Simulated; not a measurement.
In doubt: one-shot GW on d or f shells is unsure (in some of the runs), so the values of those runs are not to be relied on.

System: Cu2O (Cuprite).

The database entry behind the starting cell differs from later determinations by our own check (0.1 to 0.3 % short, probably kX units), so it need not match the best structure at ambient conditions.

```
Cu O
1.0
     4.26000    0.00000    0.00000
     0.00000    4.26000    0.00000
     0.00000    0.00000    4.26000
Cu O
4 2
Cartesian
  1.0650 1.0650 1.0650
  1.0650 3.1950 3.1950
  3.1950 3.1950 1.0650
  3.1950 1.0650 3.1950
  0.0000 0.0000 0.0000
  2.1300 2.1300 2.1300
```

The cell and positions come from the Crystallography Open Database and are kept as given unless a step says otherwise. PAW set soft_2, made with PBE.

Gaps computed with an electronic-structure code without a self-energy: LDA 0.54 eV and PBE0 2.76 eV. The mean ε∞ by LDA perturbation theory is 9.12.

**Question.** Estimate the G0W0@LDA gap with 4×4×4 mesh, 612 empty bands, screening to 230 eV, default PAW files.

About 1.38 eV: on its mesh the run moves the gap from 0.54 eV by +0.85 eV. Among the scalar-relativistic levels given, LDA is nearest (−0.84 eV). One-shot corrections scale roughly with one over ε∞, here 0.11. Bands and cutoff are finite, so the gap is not at the basis limit. The miss can reach some tenths of an eV and take either sign; the mesh is an error of its own. The 4×4×4 mesh is coarse for this cell (its supercell is 17 Å along the shortest edge). The RPA ε∞ on it, from the LDA start, is 11.33; such meshes misread the long-range screening, most where the gap is narrow. A d shell, filled or nearly so, lies near the gap. One-shot GW converges very slowly in bands there, not always from below, and on a semilocal start the gap tends to come out low; starts rich in exact exchange can overshoot instead.

Measured cost of this study's runs, whether or not they are used above (Cu2O, 6 atoms, cutoff 420 eV), all on 1 × NVIDIA H100 80GB HBM3 (shared by up to 6 runs) with 3 threads of AMD EPYC 7R13 (Zen 3), shared host:

| run | level | k-mesh | empty bands | screening cutoff | frequencies | wall time |
| --- | --- | --- | --- | --- | --- | --- |
| SCF and bands | LDA | 6×6×6 | – | – | – | 4.5 s |
| G0W0 | LDA | 4×4×4 | 612 | 230 eV | contour deformation | 40 s |
| dielectric response | LDA | 6×6×6 | – | – | – | 32 s |
| SCF and bands | PBE0 | 4×4×4 | – | – | – | 18 s |

[Paths, hosts, dates, memory and timing lines, banners, echoed tables and standing remarks are left out of the program output.]

[Logs are printed without paths, hosts, clocks, repeated set-up lines and the standing remarks that a program may print on its own settings, such as how far it seeks lower states.]

[Runs of the session that timed out or met a known fault of the program may be left out.]

[Cells called generated may have been cut or substituted from an entry of the Crystallography Open Database or the Materials Project.]

[Hosts, paths, dates, database ids (printed as entryN), source tags and the programs' standing remarks are cut or masked in the printed files.]
